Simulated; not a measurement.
# Charge state 0 of Na_Al in Al2O3 (R-3c)

One charge state (0) of a substitutional impurity in Al2O3 (R-3c), run in a cell of 80 host atoms with 1 Al taken out and 1 Na put in.

Calculated with an electronic-structure code; plane-wave PAW DFT, PBEsol; relaxation and single points of a defect supercell.

### 1. Set-up

The cell holds 80 atoms: 31 Al, 1 Na and 48 O. Its edges and angles: a = 10.278 Å, b = 10.278 Å, c = 10.278 Å, α = 55.3°, β = 55.3°, γ = 55.3°. It derives from Al2O3 (space group R-3c). Nearest the centre at fractional (0.426, 0.426, 0.426): Na2 at 0.00 Å, O49 at 1.86 Å, O20 at 1.86 Å, O26 at 1.86 Å, O47 at 1.97 Å, O25 at 1.97 Å, O18 at 1.97 Å, Al1 at 2.66 Å.

Screening for the image-charge correction: ε∞ = (3.29, 3.29, 3.26), ε0 = (9.66, 9.66, 11.75), from a response run on this crystal (DFPT, PBEsol) at that run's own cell.

The cell's shortest repeat is 9.5 Å.

The run is spin-polarised, with the moment locked to 2 μB.

### 2. Relaxation, PBEsol

Each atom starts 0.05 Å or so off its site in a random direction: a symmetric start keeps its symmetry, and would miss off-centre moves and Jahn–Teller distortions. Forces are taken at one point at (¼, ¼, ¼). The moment is locked at 2 μB to get this spin state; other moments, where tried, are runs of their own.

File q0_M2.relax/input.yaml:

```yaml
crystal:
  lattice:
    - [4.77330533, 2.75586912, 8.67524507]
    - [-4.77330533, 2.75586912, 8.67524507]
    - [0.0, -5.51173823, 8.67524507]
  atoms:
    - { symbol: Al, position: [0.3239766, 0.3239766, 0.3239766] }
    - { symbol: Na, position: [0.4260234, 0.4260234, 0.4260234] }
    - { symbol: Al, position: [0.0739766, 0.0739766, 0.0739766] }
    - { symbol: Al, position: [0.1760234, 0.1760234, 0.1760234] }
    - { symbol: O, position: [0.22208415, 0.02791585, 0.375] }
    - { symbol: O, position: [0.47208415, 0.125, 0.27791585] }
    - { symbol: O, position: [0.02791585, 0.375, 0.22208415] }
    - { symbol: O, position: [0.375, 0.22208415, 0.02791585] }
    - { symbol: O, position: [0.125, 0.27791585, 0.47208415] }
    - { symbol: O, position: [0.27791585, 0.47208415, 0.125] }
    - { symbol: Al, position: [0.3239766, 0.3239766, 0.8239766] }
    - { symbol: Al, position: [0.4260234, 0.4260234, 0.9260234] }
    - { symbol: Al, position: [0.0739766, 0.0739766, 0.5739766] }
    - { symbol: Al, position: [0.1760234, 0.1760234, 0.6760234] }
    - { symbol: O, position: [0.22208415, 0.02791585, 0.875] }
    - { symbol: O, position: [0.47208415, 0.125, 0.77791585] }
    - { symbol: O, position: [0.02791585, 0.375, 0.72208415] }
    - { symbol: O, position: [0.375, 0.22208415, 0.52791585] }
    - { symbol: O, position: [0.125, 0.27791585, 0.97208415] }
    - { symbol: O, position: [0.27791585, 0.47208415, 0.625] }
    - { symbol: Al, position: [0.3239766, 0.8239766, 0.3239766] }
    - { symbol: Al, position: [0.4260234, 0.9260234, 0.4260234] }
    - { symbol: Al, position: [0.0739766, 0.5739766, 0.0739766] }
    - { symbol: Al, position: [0.1760234, 0.6760234, 0.1760234] }
    - { symbol: O, position: [0.22208415, 0.52791585, 0.375] }
    - { symbol: O, position: [0.47208415, 0.625, 0.27791585] }
    - { symbol: O, position: [0.02791585, 0.875, 0.22208415] }
    - { symbol: O, position: [0.375, 0.72208415, 0.02791585] }
    - { symbol: O, position: [0.125, 0.77791585, 0.47208415] }
    - { symbol: O, position: [0.27791585, 0.97208415, 0.125] }
    - { symbol: Al, position: [0.3239766, 0.8239766, 0.8239766] }
    - { symbol: Al, position: [0.4260234, 0.9260234, 0.9260234] }
    - { symbol: Al, position: [0.0739766, 0.5739766, 0.5739766] }
    - { symbol: Al, position: [0.1760234, 0.6760234, 0.6760234] }
    - { symbol: O, position: [0.22208415, 0.52791585, 0.875] }
    - { symbol: O, position: [0.47208415, 0.625, 0.77791585] }
    - { symbol: O, position: [0.02791585, 0.875, 0.72208415] }
    - { symbol: O, position: [0.375, 0.72208415, 0.52791585] }
    - { symbol: O, position: [0.125, 0.77791585, 0.97208415] }
    - { symbol: O, position: [0.27791585, 0.97208415, 0.625] }
    - { symbol: Al, position: [0.8239766, 0.3239766, 0.3239766] }
    - { symbol: Al, position: [0.9260234, 0.4260234, 0.4260234] }
    - { symbol: Al, position: [0.5739766, 0.0739766, 0.0739766] }
    - { symbol: Al, position: [0.6760234, 0.1760234, 0.1760234] }
    - { symbol: O, position: [0.72208415, 0.02791585, 0.375] }
    - { symbol: O, position: [0.97208415, 0.125, 0.27791585] }
    - { symbol: O, position: [0.52791585, 0.375, 0.22208415] }
    - { symbol: O, position: [0.875, 0.22208415, 0.02791585] }
    - { symbol: O, position: [0.625, 0.27791585, 0.47208415] }
    - { symbol: O, position: [0.77791585, 0.47208415, 0.125] }
    - { symbol: Al, position: [0.8239766, 0.3239766, 0.8239766] }
    - { symbol: Al, position: [0.9260234, 0.4260234, 0.9260234] }
    - { symbol: Al, position: [0.5739766, 0.0739766, 0.5739766] }
    - { symbol: Al, position: [0.6760234, 0.1760234, 0.6760234] }
    - { symbol: O, position: [0.72208415, 0.02791585, 0.875] }
    - { symbol: O, position: [0.97208415, 0.125, 0.77791585] }
    - { symbol: O, position: [0.52791585, 0.375, 0.72208415] }
    - { symbol: O, position: [0.875, 0.22208415, 0.52791585] }
    - { symbol: O, position: [0.625, 0.27791585, 0.97208415] }
    - { symbol: O, position: [0.77791585, 0.47208415, 0.625] }
    - { symbol: Al, position: [0.8239766, 0.8239766, 0.3239766] }
    - { symbol: Al, position: [0.9260234, 0.9260234, 0.4260234] }
    - { symbol: Al, position: [0.5739766, 0.5739766, 0.0739766] }
    - { symbol: Al, position: [0.6760234, 0.6760234, 0.1760234] }
    - { symbol: O, position: [0.72208415, 0.52791585, 0.375] }
    - { symbol: O, position: [0.97208415, 0.625, 0.27791585] }
    - { symbol: O, position: [0.52791585, 0.875, 0.22208415] }
    - { symbol: O, position: [0.875, 0.72208415, 0.02791585] }
    - { symbol: O, position: [0.625, 0.77791585, 0.47208415] }
    - { symbol: O, position: [0.77791585, 0.97208415, 0.125] }
    - { symbol: Al, position: [0.8239766, 0.8239766, 0.8239766] }
    - { symbol: Al, position: [0.9260234, 0.9260234, 0.9260234] }
    - { symbol: Al, position: [0.5739766, 0.5739766, 0.5739766] }
    - { symbol: Al, position: [0.6760234, 0.6760234, 0.6760234] }
    - { symbol: O, position: [0.72208415, 0.52791585, 0.875] }
    - { symbol: O, position: [0.97208415, 0.625, 0.77791585] }
    - { symbol: O, position: [0.52791585, 0.875, 0.72208415] }
    - { symbol: O, position: [0.875, 0.72208415, 0.52791585] }
    - { symbol: O, position: [0.625, 0.77791585, 0.97208415] }
    - { symbol: O, position: [0.77791585, 0.97208415, 0.625] }
  host:
    repeats: [2, 2, 2]
    atoms:
      - { symbol: Al, position: [0.6479532, 0.6479532, 0.6479532] }
      - { symbol: Al, position: [0.8520468, 0.8520468, 0.8520468] }
      # ... 8 more atoms of the perfect host
basis:
  ecutwfc: 420
  xc_grid: 2
hamiltonian:
  xc: pbesol
  pseudopotentials: { kind: paw, paw: { folder: soft_1 }, xc_functional: pbe }
kpoints:
  mp_grid: { grid: [1, 1, 1], shift: [0.25, 0.25, 0.25] }
magnetization:
  spin_polarized: true
  initial_magnetization: 2
  spin_locking: { lock_magnetization: hard }
scf:
  occupations: { method: fixed }
  max_iter: 60
output:
  forces: true
  charged_corrections:
    epsilon: [3.29, 3.29, 3.26]
    static_epsilon: [9.66, 9.66, 11.75]
    defect_position: [0.426023, 0.426023, 0.426023]
relax:
  f_tol: 0.02
  max_steps: 80
  random_displacement: { amplitude: 0.05, seed: 1175 }
checkpoint:
  write: "../q0_M2.relax.run"
  compress: false
  write_wavefunctions: true
  write_every: 100000
```

Launch:

```
> dft run input.yaml --threads 4 --pin off --max-ram 7536MiB --backend cpu --events-out ev --progress --plain --runs-dir out
```

Numbers of over 12 decimals in the logs are rounded to 6 here.

Output:

```text
[... repeated set-up lines and file paths are left out, and long positions are rounded to six places ...]
Engine: dft, aarch64-unknown-linux-gnu
Pseudopotentials: kind: paw
Pseudopotential: Al, paw, valence charge 3, recommended cutoff 420 eV (normal), soft_1/Al.paw
Pseudopotential: Na, paw, valence charge 9, recommended cutoff 420 eV (normal), soft_1/Na.paw
Pseudopotential: O, paw, valence charge 6, recommended cutoff 420 eV (normal), soft_1/O.paw
Functional definition: PBEsol
  exchange = pbesol_x
  correlation = pbesol_c
Crystal: 80 atoms, lattice volume = 684.717 Å³
Basis set: ecut = 420 eV, 13355 PW (Γ), exchange–correlation on 144×144×144 points (8 copies of the dense FFT grid, shifted against one another)
Bands: 276, of which v1, the nominal top of the filled ones, is band 195 counted from 1 (194 counted from 0)
Symmetry: 1 space group operations
k-points: 1
Non-local potential: Al, projectors of the file, l = 0: 2, l = 1: 2, l = 2: 1
Non-local potential: Na, projectors of the file, l = 0: 3, l = 1: 2, l = 2: 1
Non-local potential: O, projectors of the file, l = 0: 2, l = 1: 2, l = 2: 1
PAW form: soft (Blöchl's): semilocal exchange-correlation on the pseudo side does not see the compensation charge
PAW frozen core: Al, regenerated for the run's functional, and the local potential with it (the file was generated under x = pbe(κ = 0.804, μ = 0.219515), c = pbe(β = 0.066725))
PAW frozen core: Na, regenerated for the run's functional, and the local potential with it (the file was generated under x = pbe(κ = 0.804, μ = 0.219515), c = pbe(β = 0.066725))
PAW frozen core: O, regenerated for the run's functional, and the local potential with it (the file was generated under x = pbe(κ = 0.804, μ = 0.219515), c = pbe(β = 0.066725))
PAW one-centre angular grid: Al, 110 points (default); XC on 64 Gauss nodes
PAW one-centre angular grid: Na, 110 points (default); XC on 64 Gauss nodes
PAW one-centre angular grid: O, 110 points (default); XC on 64 Gauss nodes
Initial density: superposition of atomic densities (chi_scale 0.1, normalization cell, long waves kept (reshape's long-wave potential 0.23 eV rms))
Starting moments: Σ|m| = 2 μB on 80 of 80 sites
Initial wavefunctions: pseudopotential atomic-orbital guess
Functional: x = pbesol(κ = 0.804, μ = 0.123457), c = pbesol(β = 0.046)
SCF iter   1: F=—  HF=-44799.353115 eV  |F-HF|=—  |Δ(HF+E_count)|=         —  Δρ=6.04e-2 (↑6.04e-2 ↓6.02e-2)  dr2=1.10e2  dr2_m=4.22e-1  M=2.000 μB ∫|m|=2.012 μB  β_m=0.30  ethr=3.10e-3  ⟨swp⟩=5.0  Hψ=1654  notcnv=0  defer=156
preconditioner: auto → Resta (q_TF=auto, 2.484 Å⁻¹)  ε∞=3.3  [insulator: Δε(μ)=0.109 eV  Ē_g=18.485 eV  n_scr=174 (ndim 8)  ℏωp=28.0 eV  f_vac=0.000  ε∞_Penn≈3.3]
spin=Collinear: Resta preconditioning applied to the charge; magnetization (m = ρ↑ − ρ↓) channel mixes plain (no charge-response kernel on spin).
SCF iter   2: F=—  HF=-44777.235557 eV  |F-HF|=—  |Δ(HF+E_count)|=    2.21e1  Δρ=3.42e-2 (↑3.03e-2 ↓3.42e-2)  dr2=2.88e1  dr2_m=5.62e-1  M=2.000 μB ∫|m|=2.068 μB  β_m=0.41  ethr=3.10e-3  ⟨swp⟩=2.5  Hψ=966  notcnv=0  defer=158
SCF iter   3: F=—  HF=-44771.223065 eV  |F-HF|=—  |Δ(HF+E_count)|=    6.01e0  Δρ=2.92e-2 (↑1.62e-2 ↓2.92e-2)  dr2=1.14e1  dr2_m=7.47e-1  M=2.000 μB ∫|m|=2.226 μB  β_m=0.40  ethr=3.10e-3  ⟨swp⟩=3.0  Hψ=798  notcnv=0  defer=158
SCF iter   4: F=—  HF=-44769.655594 eV  |F-HF|=—  |Δ(HF+E_count)|=    1.57e0  Δρ=2.06e-2 (↑1.05e-2 ↓2.06e-2)  dr2=4.57e0  dr2_m=4.81e-1  M=2.000 μB ∫|m|=2.114 μB  β_m=0.44  ethr=2.93e-3  ⟨swp⟩=2.0  Hψ=579  notcnv=0  defer=158
SCF iter   5: F=—  HF=-44769.646288 eV  |F-HF|=—  |Δ(HF+E_count)|=   9.31e-3  Δρ=2.29e-2 (↑7.10e-3 ↓2.29e-2)  dr2=5.79e0  dr2_m=6.20e-1  M=2.000 μB ∫|m|=2.169 μB  β_m=0.38  ethr=1.17e-3  ⟨swp⟩=2.5  Hψ=700  notcnv=0  defer=158
SCF iter   6: F=—  HF=-44769.391335 eV  |F-HF|=—  |Δ(HF+E_count)|=   2.55e-1  Δρ=1.83e-2 (↑4.06e-3 ↓1.83e-2)  dr2=3.80e0  dr2_m=4.39e-1  M=2.000 μB ∫|m|=2.172 μB  β_m=0.30  ethr=1.17e-3  ⟨swp⟩=2.0  Hψ=577  notcnv=0  defer=157
SCF iter   7: F=—  HF=-44769.132442 eV  |F-HF|=—  |Δ(HF+E_count)|=   2.59e-1  Δρ=1.05e-2 (↑2.51e-3 ↓1.05e-2)  dr2=1.00e0  dr2_m=1.44e-1  M=2.000 μB ∫|m|=2.129 μB  β_m=0.37  ethr=9.73e-4  ⟨swp⟩=2.0  Hψ=405  notcnv=0  defer=155
SCF iter   8: F=—  HF=-44769.172482 eV  |F-HF|=—  |Δ(HF+E_count)|=   4.00e-2  Δρ=1.24e-2 (↑1.52e-3 ↓1.24e-2)  dr2=1.35e0  dr2_m=2.23e-1  M=2.000 μB ∫|m|=2.152 μB  β_m=0.28  ethr=2.57e-4  ⟨swp⟩=2.0  Hψ=638  notcnv=0  defer=158
SCF iter   9: F=—  HF=-44769.124781 eV  |F-HF|=—  |Δ(HF+E_count)|=   4.77e-2  Δρ=8.14e-3 (↑9.38e-4 ↓8.14e-3)  dr2=5.38e-1  dr2_m=1.00e-1  M=2.000 μB ∫|m|=2.140 μB  β_m=0.51  ethr=2.57e-4  ⟨swp⟩=1.5  Hψ=400  notcnv=0  defer=155
SCF iter  10: F=—  HF=-44769.123808 eV  |F-HF|=—  |Δ(HF+E_count)|=   9.73e-4  Δρ=9.88e-3 (↑6.76e-4 ↓9.88e-3)  dr2=8.52e-1  dr2_m=1.44e-1  M=2.000 μB ∫|m|=2.138 μB  β_m=0.35  ethr=1.38e-4  ⟨swp⟩=2.0  Hψ=401  notcnv=0  defer=156
SCF iter  11: F=—  HF=-44769.108673 eV  |F-HF|=—  |Δ(HF+E_count)|=   1.51e-2  Δρ=5.37e-3 (↑3.90e-4 ↓5.37e-3)  dr2=2.88e-1  dr2_m=4.30e-2  M=2.000 μB ∫|m|=2.134 μB  β_m=0.31  ethr=1.38e-4  ⟨swp⟩=1.5  Hψ=400  notcnv=0  defer=156
[...]
SCF iter  22: F=-44769.101067 eV  HF=-44769.101067 eV  |F-HF|=4.21e-8  |Δ(HF+E_count)|=   3.70e-8  Δρ=2.96e-6 (↑1.15e-6 ↓2.96e-6)  dr2=7.55e-8  dr2_m=1.62e-8  M=2.000 μB ∫|m|=2.127 μB  ethr=3.59e-10  ⟨swp⟩=2.0  Hψ=950  notcnv=0
SCF 1 converged in 22 iterations: F = -44769.101067 eV  dr2 = 7.55e-8
  greatest PAW one-centre occupation: 1.002 electrons in one spin orbital (limit 2), on the Na atom at site 1 (counted from 0), in its partial waves of l = 1
relax step   1: F+E_penalty+E_count = -44769.10106671 eV  Δ(F+E_penalty+E_count) = +0.000e0 eV  max|allowed force component| = 4.213e0 eV/Å  Δτ_max = 0.0000 Å  (22 SCF iters, dr2 threshold 1.00e-5 eV, accepted)
[...]
relax step   2: F+E_penalty+E_count = -44771.55621860 eV  Δ(F+E_penalty+E_count) = -2.455e0 eV  max|allowed force component| = 2.405e0 eV/Å  Δτ_max = 0.0899 Å  (23 SCF iters, dr2 threshold 1.00e-4 eV, accepted)
relax step   3: F+E_penalty+E_count = -44773.22647245 eV  Δ(F+E_penalty+E_count) = -1.670e0 eV  max|allowed force component| = 6.357e-1 eV/Å  Δτ_max = 0.2000 Å  (17 SCF iters, dr2 threshold 1.00e-4 eV, accepted)
relax step   4: F+E_penalty+E_count = -44773.33474187 eV  Δ(F+E_penalty+E_count) = -1.083e-1 eV  max|allowed force component| = 3.036e-1 eV/Å  Δτ_max = 0.0641 Å  (13 SCF iters, dr2 threshold 2.82e-5 eV, accepted)
relax step   5: F+E_penalty+E_count = -44773.37144993 eV  Δ(F+E_penalty+E_count) = -3.671e-2 eV  max|allowed force component| = 3.109e-1 eV/Å  Δτ_max = 0.0351 Å  (14 SCF iters, dr2 threshold 6.44e-6 eV, accepted)
relax step   6: F+E_penalty+E_count = -44773.38963180 eV  Δ(F+E_penalty+E_count) = -1.818e-2 eV  max|allowed force component| = 6.358e-2 eV/Å  Δτ_max = 0.0160 Å  (12 SCF iters, dr2 threshold 2.20e-5 eV, accepted)
relax step   7: F+E_penalty+E_count = -44773.39137930 eV  Δ(F+E_penalty+E_count) = -1.747e-3 eV  max|allowed force component| = 3.652e-2 eV/Å  Δτ_max = 0.0090 Å  (12 SCF iters, accepted)
[...]
relax step   8: F+E_penalty+E_count = -44773.39178242 eV  Δ(F+E_penalty+E_count) = -4.031e-4 eV  max|allowed force component| = 5.633e-3 eV/Å  Δτ_max = 0.0024 Å  (12 SCF iters, accepted)
NSCF: frozen V_eff on 1 k-points
the band table was solved once a step of the walk had ended and its energy, with any forces and stress, was formed, with the checks that follow a solve (2863 applications of the Hamiltonian). They found nothing against the state; [...]
SCF converged after 12 iterations
Stability checked in part: among states of this total moment the steps that led to this state did not find it unstable. No probe was made; neither looks for a lower state of another moment (fixed_total_moment; see scf.lower_state_search)
Magnetization: 2.0000 μB (196.0000 up, 194.0000 down)
Absolute magnetization: 2.1568 μB (∫|ρ↑−ρ↓|, with the PAW one-centre terms)
Spin contamination: 0.0027 ħ² per cell (⟨S²⟩ above its minimum at these occupations)
Per-site moments (μB) at R_I (Å): [(-0.000482833, 0.785758), (0.008065, 0.849531), (-0.000196839, 0.766545), [... 77 left out ...]
Free energy (F): -44773.391782 eV
Harris-Foulkes:  -44773.391782 eV  (|F-HF|=1.02e-9)
Internal energy: -44773.391782 eV  (E = F + TS)
E sigma→0 (E₀):  -44773.391782 eV
Fermi energy:    7.601430 (↑ 7.517657, ↓ 7.601430) eV
--- Per-component energies (eV) ---
  E_band       = 267.079701
  E_kinetic    = 9183.220358
  E_local      = -17003.763518  (includes V_loc(G=0)·N_el)
  E_nonlocal   = 3102.762448
  E_hartree    = 6367.322419
  E_xc         = -4677.761657
  E_vxc        = -5430.246429  (∫ρ·V_xc dr)
  E_paw        = -22006.047124  (= ΣΔE_a)
  E_vpaw       = -2319.576050  (= ΣTr[D̂ρ^β])
  E_aug_tail   = 0.038055  (compensation charges beyond the density's cutoff)
  E_ewald      = -19741.504589
  E_core_change = 2.341825  (= ΣΔE_core)
  E_smearing   = -0.000000  (= −TS)
  E_closure    = 0.000000  (closes the sum)
  Σ components = -44773.391782   (vs F -44773.391782, Δ=0.00e0)
--- Forces (eV/Å), atoms counted from 1 ---
  atom   1  Al     0.00014977    -0.00175593     0.00351541
  atom   2  Na    -0.00032528     0.00126654    -0.00083832
  [... 15 atoms left out ...]
  atom  18  O     -0.00151056     0.00512216     0.00086193
  [... 1 atom left out ...]
  atom  20  O      0.00005439    -0.00147528     0.00113510
  [... 4 atoms left out ...]
  atom  25  O      0.00456319     0.00032175    -0.00105463
  atom  26  O      0.00194020     0.00457133    -0.00073608
  [... 20 atoms left out ...]
  atom  47  O     -0.00299135    -0.00250039    -0.00009994
  [... 1 atom left out ...]
  atom  49  O      0.00335665    -0.00563328    -0.00010077
  [... 3 atoms left out ...]
  atom  53  Al     0.00396980     0.00265136     0.00232560
  [... 9 atoms left out ...]
  atom  63  Al    -0.00335967     0.00112399     0.00525855
  [... 17 atoms left out ...]
  max |Σ_I F_I| component: 1.37e-5 eV/Å
--- Band table (eV) ---
  k-point 0 ↑: bands = ["-39.9210", "-12.2813", "-12.2811", "-12.1841", [... 268 left out ...] "20.5557", "20.5733", "20.6669", "20.7017"]
  k-point 0 ↓: bands = ["-39.9085", "-12.2370", "-12.2368", "-12.1669", [... 268 left out ...] "20.5753", "20.5827", "20.6773", "20.7131"]
--- Relaxed structure (8 steps of the walk, 8 accepted, 0 SCFs on fresh bases) ---
  F+E_penalty+E_count = -44773.39178242 eV   max|allowed force component| = 5.633e-3 eV/Å
  atoms:
    - { symbol: Al, position: [0.327759, 0.327541, 0.327825] }
    - { symbol: Na, position: [0.433187, 0.432979, 0.433305] }
    [... 15 atoms left out ...]
    - { symbol: O, position: [0.374027, 0.207983, 0.531305] }
    [... 1 atom left out ...]
    - { symbol: O, position: [0.249299, 0.476654, 0.654179] }
    [... 4 atoms left out ...]
    - { symbol: O, position: [0.208214, 0.531006, 0.374108] }
    - { symbol: O, position: [0.476854, 0.653873, 0.249416] }
    [... 20 atoms left out ...]
    - { symbol: O, position: [0.531220, 0.373805, 0.208312] }
    [... 1 atom left out ...]
    - { symbol: O, position: [0.654101, 0.249138, 0.476893] }
    [... 3 atoms left out ...]
    - { symbol: Al, position: [0.570072, 0.076009, 0.572724] }
    [... 9 atoms left out ...]
    - { symbol: Al, position: [0.572647, 0.569841, 0.076294] }
    [... 17 atoms left out ...]
```

Wall time 3 min (4 threads of Arm Neoverse V2, shared host); peak memory 2.3 GiB.

Relaxation path:

```
step  energy less that of the first step (eV)  largest force component (eV/Å)
   1                                   0.0000                          4.2126
   2                                  -2.4552                          2.4048
   3                                  -4.1254                          0.6357
   4                                  -4.2337                          0.3036
   5                                  -4.2704                          0.3109
   6                                  -4.2886                          0.0636
   7                                  -4.2903                          0.0365
   8                                  -4.2907                          0.0056
```

The atoms that moved most (Å, from the sites as typed, ahead of the random displacement):

```
atom      dx      dy      dz  length
 O20  -0.159  -0.226   0.045   0.280
 O26  -0.116   0.251   0.045   0.280
 O49   0.275  -0.025   0.045   0.280
 Na2   0.000   0.000   0.186   0.186
 O18   0.062  -0.059  -0.101   0.132
 O25  -0.082  -0.024  -0.101   0.132
 O47   0.020   0.083  -0.101   0.132
 Al1   0.000   0.000   0.097   0.097
```

The largest force component ends at 0.0056 eV/Å, within the tolerance of 0.02 eV/Å. The energy fell by 4.29 eV, counted from the randomly displaced start.

Neighbours of Na2 at the end:

```
atom  distance (Å)
 O49         2.059
 O20         2.060
 O26         2.060
 O25         2.233
 O47         2.233
 O18         2.233
 Al1         2.744
Al33         2.817
Al53         2.817
Al63         2.818
```

(Continued in part 2 of 2.)

[Logs are printed without paths, hosts, clocks, repeated set-up lines and the standing remarks that a program may print on its own settings, such as how far it seeks lower states.]

[Hosts, paths, dates, database ids (printed as entryN), source tags and the programs' standing remarks are cut or masked in the printed files.]

[A defect's name tells the site on which it was built; relaxed atoms can leave that site.]

[For some hosts the program warned that the k-mesh of the response run may be too coarse for force constants and the static dielectric constant; such warnings are not shown here.]
